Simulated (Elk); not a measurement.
# Magnetic state of BaCoSO from several starts, part 2 of 2

Wanted: the moments of BaCoSO and the energy of each order that was tried.

Elk 11.2.3 (patched build); PBE with U = 3.50 eV on Co d; all-electron APW+lo, Dirac cores, scalar-relativistic bands.

So far. Step 2 (Run 1 (ferro ++)): After 29 cycles the largest moment stands at 2.55 μB.

## Step 3: Run 2 (antiferro +-)

An opposed order shows whether the pairs that it reverses prefer unlike signs.

Input file elk.in:

```
tasks
  0

xctype
  20

rgkmax
  7.0

nempty
  8

swidth
  0.001837

reducebf
  0.6

epsengy
  1e-05

maxscl
  100

lmaxi
  3

spinpol
  .true.

sppath
  './'

avec
  3.81291929892 -12.20176694492 0.00000000000
  3.81291929892 12.20176694492 0.00000000000
  0.00000000000 0.00000000000 11.67764573507

atoms
  4
  'Ba.in'
  2
  0.6136220000 0.3863780000 0.2500000000   0.000000 0.000000 0.000000
  0.3863780000 0.6136220000 0.7500000000   0.000000 0.000000 0.000000
  'Co.in'
  2
  0.9056390000 0.0943610000 0.2500000000   0.000000 0.000000 -0.300000
  0.0943610000 0.9056390000 0.7500000000   0.000000 0.000000 0.300000
  'S.in'
  2
  0.3095670000 0.6904330000 0.2500000000   0.000000 0.000000 0.000000
  0.6904330000 0.3095670000 0.7500000000   0.000000 0.000000 0.000000
  'O.in'
  2
  0.0000000000 0.0000000000 0.5000000000   0.000000 0.000000 0.000000
  0.0000000000 0.0000000000 0.0000000000   0.000000 0.000000 0.000000

ngridk
  6 6 4

dft+u
  1 1
  2 2 0.128623 0.000000
```

Command:

```
$ OMP_NUM_THREADS=8 elk
```

Numbers of over 12 decimals in the logs are rounded to 6 here.

What it wrote:

```text
Warning(init1): few empty states an atom for a second variation :    8.000000000
 they are its basis, with spin, DFT+U, afieldc (12 by default), in Hartree-Fock and RDMFT; 30 and more for pressures
Warning(gndstate): core states of species 2 leak from the muffin-tin :   0.2178494531E-02
Warning(gndstate): forces or DFT+U at lmaxo under 8 : 6
  [figures from our tests cut]: type lmaxo 8 and lmaxapw 10

--- INFO.OUT ---
┌─────────────────────────┐
│ Elk code version 11.2.3 │
└─────────────────────────┘

All units are atomic (Hartree, Bohr, etc.)

┌─────────────────────────────────────────────────┐
│ Ground-state run starting from atomic densities │
└─────────────────────────────────────────────────┘

Lattice vectors :
   3.812919299      -12.20176694       0.000000000
   3.812919299       12.20176694       0.000000000
   0.000000000       0.000000000       11.67764574

Species : 1 (Ba)
 parameters loaded from : Ba.in
 name : barium
 nuclear charge    :   -56.00000000
 electronic charge :    56.00000000
 atomic mass :    250331.8071
 muffin-tin radius :    2.800000000
 number of radial points in muffin-tin :   1393
 inner part over the whole radius :   0.9950032293E-02
 number on inner part of muffin-tin    :    996
 approximate nuclear radius :   0.9171481901E-04
 number of mesh points to nuclear radius :    504
 atomic positions (lattice), magnetic fields (Cartesian) :
  1 :   0.11362200  0.38637800  0.25000000    0.00000000  0.00000000  0.00000000
  2 :  -0.11362200 -0.38637800 -0.25000000    0.00000000  0.00000000  0.00000000

Species : 2 (Co)
 parameters loaded from : Co.in
 name : cobalt
 nuclear charge    :   -27.00000000
 electronic charge :    27.00000000
 atomic mass :    107428.6517
 muffin-tin radius :    2.096158236
 number of radial points in muffin-tin :    993
 inner part over the whole radius :   0.9927323914E-02
 number on inner part of muffin-tin    :    698
 approximate nuclear radius :   0.7243775530E-04
 number of mesh points to nuclear radius :    336
 atomic positions (lattice), magnetic fields (Cartesian) :
  1 :   0.40563900  0.09436100  0.25000000    0.00000000  0.00000000 -0.30000000
  2 :  -0.40563900 -0.09436100 -0.25000000    0.00000000  0.00000000  0.30000000

Species : 3 (S)
 parameters loaded from : S.in
 name : sulphur
 nuclear charge    :   -16.00000000
 electronic charge :    16.00000000
 atomic mass :    58450.91931
 muffin-tin radius :    2.200000000
 number of radial points in muffin-tin :    793
 inner part over the whole radius :   0.9890556315E-02
 number on inner part of muffin-tin    :    554
 approximate nuclear radius :   0.6195814986E-04
 number of mesh points to nuclear radius :    251
 atomic positions (lattice), magnetic fields (Cartesian) :
  1 :  -0.19043300 -0.30956700  0.25000000    0.00000000  0.00000000  0.00000000
  2 :   0.19043300  0.30956700 -0.25000000    0.00000000  0.00000000  0.00000000

Species : 4 (O)
 parameters loaded from : O.in
 name : oxygen
 nuclear charge    :   -8.000000000
 electronic charge :    8.000000000
 atomic mass :    29165.12205
 muffin-tin radius :    1.572118677
 number of radial points in muffin-tin :    593
 inner part over the whole radius :   0.9888259888E-02
 number on inner part of muffin-tin    :    406
 approximate nuclear radius :   0.5115538663E-04
 number of mesh points to nuclear radius :    174
 atomic positions (lattice), magnetic fields (Cartesian) :
  1 :   0.50000000  0.00000000  0.50000000    0.00000000  0.00000000  0.00000000
  2 :   0.50000000  0.00000000  0.00000000    0.00000000  0.00000000  0.00000000

Total number of atoms per unit cell :    8
Total muffin-tin volume :    382.8206370
 ratio of muffin-tin to unit cell volume :   0.3523138456

Spin treatment :
 spin-polarised
 global magnetic field (Cartesian) :    0.000000000       0.000000000       0.000000000
 collinear magnetisation in z-direction

Number of Bravais lattice symmetries :    8
Number of crystal symmetries         :    8
Crystal has inversion symmetry
Real symmetric eigensolver will be used

k-point grid :      6     6     4
k-point offset :    0.000000000       0.000000000       0.000000000
k-point set is reduced with full crystal symmetry group
Total number of k-points :       39

Muffin-tin radius times maximum |G+k| :    7.000000000
 using average radius
Maximum |G+k| for APW functions       :    3.230169073
Maximum (1/2)|G+k|²                   :    5.216996120
Maximum |G| for potential and density :    12.00000000
Constant for pseudocharge density :    8
 order of it for each species :   15  15  15  15
 order of it for pair densities of each species (exact exchange by exxq0 0: 15) :   15   9  10   4
Radial integration step length :    1

G-vector grid sizes :     49    49    45
Number of G-vectors :    31721

Maximum angular momentum used for
 APW functions            :    8
 outer part of muffin-tin :    6
 inner part of muffin-tin :    3

Number of empty states         :     64
Total number of valence states :    224
Total number of core states    :    120

Third-order local-orbitals added for an l without core states : T
Total number of local-orbitals :    106

Exchange-correlation functional :     20     0     0
 Perdew-Burke-Ernzerhof, Phys. Rev. Lett. 77, 3865 (1996)
 gradient requirement :    1
 generalised gradient approximation (GGA)

DFT+U calculation
 fully localised limit (FLL)
 see Phys. Rev. B 52, R5467 (1995)
 species : 2 (Co), l = 2, U =   0.12862300, J =   0.00000000

Smearing type :    3
 Fermi-Dirac
Smearing width :   0.1837000000E-02
Effective electronic temperature (K) :    580.0787206

Mixing type :    3
 Broyden mixing, J. Phys. A: Math. Gen. 17, L317 (1984)

Kohn-Sham potential initialised from atomic data

┌──────────────────────────────┐
│ Self-consistent loop started │
└──────────────────────────────┘

┌─────────────────┐
│ Loop number : 1 │
└─────────────────┘

Energies :
 Fermi                       :     0.93803361591946E-01
 sum of occupied eigenvalues :     -12176.001525000
 electron kinetic            :      21157.423112740
 core electron kinetic       :      20297.990469571
 Coulomb                     :     -40589.234846504
 Coulomb potential           :     -32546.406089825
 nuclear-nuclear             :     -1974.6926597214
 electron-nuclear            :     -44718.321524871
 Hartree                     :      6103.7793380884
 Madelung                    :     -24316.031801591
 xc potential                :     -786.74957326736
 xc effective B-field        :    -0.251663
 external B-field            :      0.000000
 exchange                    :     -574.67882541665
 correlation                 :     -10.413811559828
 DFT+U                       :     0.686108
 electron entropic           :    -0.20465106726541E-02
 total energy                :     -20016.220309202
 (external B-field energy excluded from total)

Density of states at Fermi energy :    186.9559996
 (states/Hartree/unit cell)

Estimated indirect band gap :   0.1212909034E-02
 from k-point 23 to k-point 5
Estimated direct band gap   :   0.1605765843E-02
 at k-point 23

Charges :
 core                        :    120.0000000
 valence                     :    94.00000000
 interstitial                :    12.44930487
 muffin-tins (core leakage)
  species : 1 (Ba)
   atom 1                    :    53.53311859     (  0.5120093967E-05)
   atom 2                    :    53.53311859     (  0.5120093967E-05)
  species : 2 (Co)
   atom 1                    :    25.22074064     (  0.2195562861E-02)
   atom 2                    :    25.22074064     (  0.2195562861E-02)
  species : 3 (S)
   atom 1                    :    14.52871007     (  0.6968914508E-04)
   atom 2                    :    14.52871007     (  0.6968914508E-04)
  species : 4 (O)
   atom 1                    :    7.492778275     ( -0.1179388693E-06)
   atom 2                    :    7.492778275     ( -0.1179388693E-06)
 total in muffin-tins        :    201.5506951
 total calculated charge     :    213.9946057
 total charge                :    214.0000000
 error                       :   0.5394273930E-02

Moments :
 interstitial                :  -0.3492733501E-16
 muffin-tins
  species : 1 (Ba)
   atom 1                    :   0.1709200531E-02
   atom 2                    :  -0.1709200531E-02
  species : 2 (Co)
   atom 1                    :    2.362986258
   atom 2                    :   -2.362986258
  species : 3 (S)
   atom 1                    :   0.1451839659
   atom 2                    :  -0.1451839659
  species : 4 (O)
   atom 1                    :  -0.1256657465E-21
   atom 2                    :  -0.1256657465E-21
 total in muffin-tins        :  -0.2513314931E-21
 total moment                :  -0.3492758634E-16

[... earlier loops left out ...]

┌──────────────────┐
│ Loop number : 29 │
└──────────────────┘

Energies :
 Fermi                       :     0.240645
 sum of occupied eigenvalues :     -12148.828510866
 electron kinetic            :      21156.141528672
 core electron kinetic       :      20296.872332204
 Coulomb                     :     -40586.922917219
 Coulomb potential           :     -32543.332316215
 nuclear-nuclear             :     -1974.6926597214
 electron-nuclear            :     -44716.236275223
 Hartree                     :      6104.0060177255
 Madelung                    :     -24315.256759112
 xc potential                :     -761.29589545101
 xc effective B-field        :    -0.341828
 external B-field            :      0.000000
 exchange                    :     -574.24552110051
 correlation                 :     -10.415991733122
 DFT+U                       :     0.765448
 electron entropic           :    -0.21323166864356E-10
 total energy                :     -20014.677453662
 (external B-field energy excluded from total)

Density of states at Fermi energy :   0.2808602065E-06
 (states/Hartree/unit cell)

Estimated indirect band gap :   0.7624191841E-01
 from k-point 4 to k-point 36
Estimated direct band gap   :   0.7721315771E-01
 at k-point 4

Charges :
 core                        :    120.0000000
 valence                     :    94.00000000
 interstitial                :    12.97260705
 muffin-tins (core leakage)
  species : 1 (Ba)
   atom 1                    :    53.67945064     (  0.5046360187E-05)
   atom 2                    :    53.67945064     (  0.5046360187E-05)
  species : 2 (Co)
   atom 1                    :    25.26344347     (  0.2178494531E-02)
   atom 2                    :    25.26344347     (  0.2178494531E-02)
  species : 3 (S)
   atom 1                    :    14.57799675     (  0.7036443905E-04)
   atom 2                    :    14.57799675     (  0.7036443905E-04)
  species : 4 (O)
   atom 1                    :    6.992805617     ( -0.1146937287E-06)
   atom 2                    :    6.992805617     ( -0.1146937287E-06)
 total in muffin-tins        :    201.0273929
 total calculated charge     :    213.9946624
 total charge                :    214.0000000
 error                       :   0.5337597904E-02

Moments :
 interstitial                :  -0.5175498530E-18
 muffin-tins
  species : 1 (Ba)
   atom 1                    :   0.4107554645E-02
   atom 2                    :  -0.4107554645E-02
  species : 2 (Co)
   atom 1                    :    2.485561809
   atom 2                    :   -2.485561809
  species : 3 (S)
   atom 1                    :   0.5475156184E-01
   atom 2                    :  -0.5475156184E-01
  species : 4 (O)
   atom 1                    :  -0.2503562846E-21
   atom 2                    :  -0.2503562846E-21
 total in muffin-tins        :  -0.5007125693E-21
 total moment                :  -0.5180505656E-18

┌──────────────────────────────┐
│ Self-consistent loop stopped │
└──────────────────────────────┘

Warning : core states of species 2 leak from the muffin-tin :   0.2178494531E-02

Warning : forces or DFT+U at lmaxo under 8 : 6

Wrote STATE.OUT
```

Run time: 12 min. Hardware: 8 threads of Arm Neoverse V2, shared host; peak memory 1.4 GiB.

Spin moment in the muffin-tin sphere by atom:

| atom | spin moment in the muffin-tin sphere (μB) |
| --- | --- |
| Ba1 | 0.00 |
| Ba2 | 0.00 |
| Co3 | 2.49 |
| Co4 | -2.49 |
| S5 | 0.05 |
| S6 | -0.05 |
| O7 | 0.00 |
| O8 | 0.00 |

Read from the output:

```
density of states at the Fermi level : 1.03e-8 states/eV/cell
moment between the spheres           : 0 μB
magnetization                        : 0 μB
final state                          : antiferromagnetic
```

It lies 66.9 meV a seeded atom under the first start, and its largest moment is 2.49 μB against 2.55 μB.

## Step 4: Order 3, typed as no spin polarisation

This run holds no moments, which gives a state to set the others against.

elk.in: that of step 3 with these lines changed.

```diff
@@ -15,5 +15,2 @@
 
-reducebf
-  0.6
-
 epsengy
@@ -26,5 +23,2 @@
   3
-
-spinpol
-  .true.
 
@@ -46,4 +40,4 @@
   2
-  0.9056390000 0.0943610000 0.2500000000   0.000000 0.000000 -0.300000
-  0.0943610000 0.9056390000 0.7500000000   0.000000 0.000000 0.300000
+  0.9056390000 0.0943610000 0.2500000000   0.000000 0.000000 0.000000
+  0.0943610000 0.9056390000 0.7500000000   0.000000 0.000000 0.000000
   'S.in'
```

Command:

```
$ OMP_NUM_THREADS=8 elk
```

What it wrote:

```text
Warning(init1): few empty states an atom for a second variation :    8.000000000
 they are its basis, with spin, DFT+U, afieldc (12 by default), in Hartree-Fock and RDMFT; 30 and more for pressures
Warning(gndstate): failed to reach self-consistency after 100 loops
Warning(gndstate): core states of species 2 leak from the muffin-tin :   0.2224155754E-02
Warning(gndstate): forces or DFT+U at lmaxo under 8 : 6
  [figures from our tests cut]: type lmaxo 8 and lmaxapw 10

--- INFO.OUT ---
┌─────────────────────────┐
[...]
atom 2                    :    14.49696726     (  0.6967949161E-04)
  species : 4 (O)
   atom 1                    :    6.940512822     ( -0.1154763996E-06)
   atom 2                    :    6.940512822     ( -0.1154763996E-06)
 total in muffin-tins        :    201.0632758
 total calculated charge     :    213.9946270
 total charge                :    214.0000000
[...]
┌──────────────────────────────┐
│ Self-consistent loop stopped │
└──────────────────────────────┘

Warning : core states of species 2 leak from the muffin-tin :   0.2224155754E-02

Warning : forces or DFT+U at lmaxo under 8 : 6

Wrote STATE.OUT

[key lines of the parts left out:]
total energy                :     -20014.484088979
```

Run time: 12 min. Hardware: 8 threads; peak memory 1.1 GiB.

The run stopped without converging, so none of its numbers is a property of the system.

The energy still jumps by eV from cycle to cycle: the cycles are not settling, and other mixing or another start is needed.

After 100 loops the RMS change of the potential stands at 1e-02 Ha, and it does not fall steadily.

## Step 5: Ranking

These are free energies at a smearing of 0.05 eV, so its entropy term is in the differences. They are divided by the number of seeded atoms, so that cells of unlike size compare.

Orders:

| start | final state | typed order kept | energy over the lowest (meV a seeded atom) | largest sphere moment (μB) | net moment (μB a primitive cell) | DOS at the Fermi level (states/eV a primitive cell) | mesh matched | CPU time (s) |
| --- | --- | --- | --- | --- | --- | --- | --- | --- |
| ferro ++ | ferromagnetic | yes | 66.94 | 2.553 | 6 | 0 | yes | 4512 |
| antiferro +- | antiferromagnetic | yes | 0 | 2.486 | 0 | 0 | yes | 4542 |

## Step 6: What came out

| Quantity | Value |
| --- | --- |
| lowest state found | antiferromagnetic (typed antiferro +-) |
| largest site moment | 2.49 μB |
| next state | ferromagnetic, 66.9 meV a seeded atom higher |

What this shows: The lowest state found is antiferromagnetic, reached from the start antiferro +-, with moments up to 2.49 μB. The next state costs 67 meV a seeded atom. 1 start gave no converged result and is missing from the ranking; the run without spin is the one. Only 3 starts are shown; other collinear patterns, canted and longer-period orders are not. Computed site moments are spin alone, inside the muffin-tin sphere; measured ones also hold the orbital part and what lies outside the sphere, and fluctuations can lower them. With a GGA and lmaxo under 10 this build's totals carry angular errors that reach some ten meV an atom in oxides, so smaller differences are in doubt. Under a U a part-filled d shell can order its orbitals; no such lower state was searched for, and the cell's symmetry can forbid it.

Comparison with the measured values:

| quantity | measured | PBE with U = 3.50 eV on Co d |
| --- | --- | --- |
| moment (Co) (μB) | 2.75 | 2.49 (-9.6 %) |

Measured values from arxiv:1911.03076 (2019).

How well it matches: The moment is off by -9.6 %. No cell relaxation is part of this session.

[Logs and program files are shortened in this print: banners, set-up blocks, solver, clock and traceback lines can be left out without a mark of their own.]

[Logs are printed without paths, hosts, clocks, repeated set-up lines and the standing remarks that a program may print on its own settings, such as how far it seeks lower states.]

[Hosts, paths, dates, database ids (printed as entryN), source tags and the programs' standing remarks are cut or masked in the printed files.]

[Where a cell is said to come from a database of computed structures, the database is the Materials Project.]
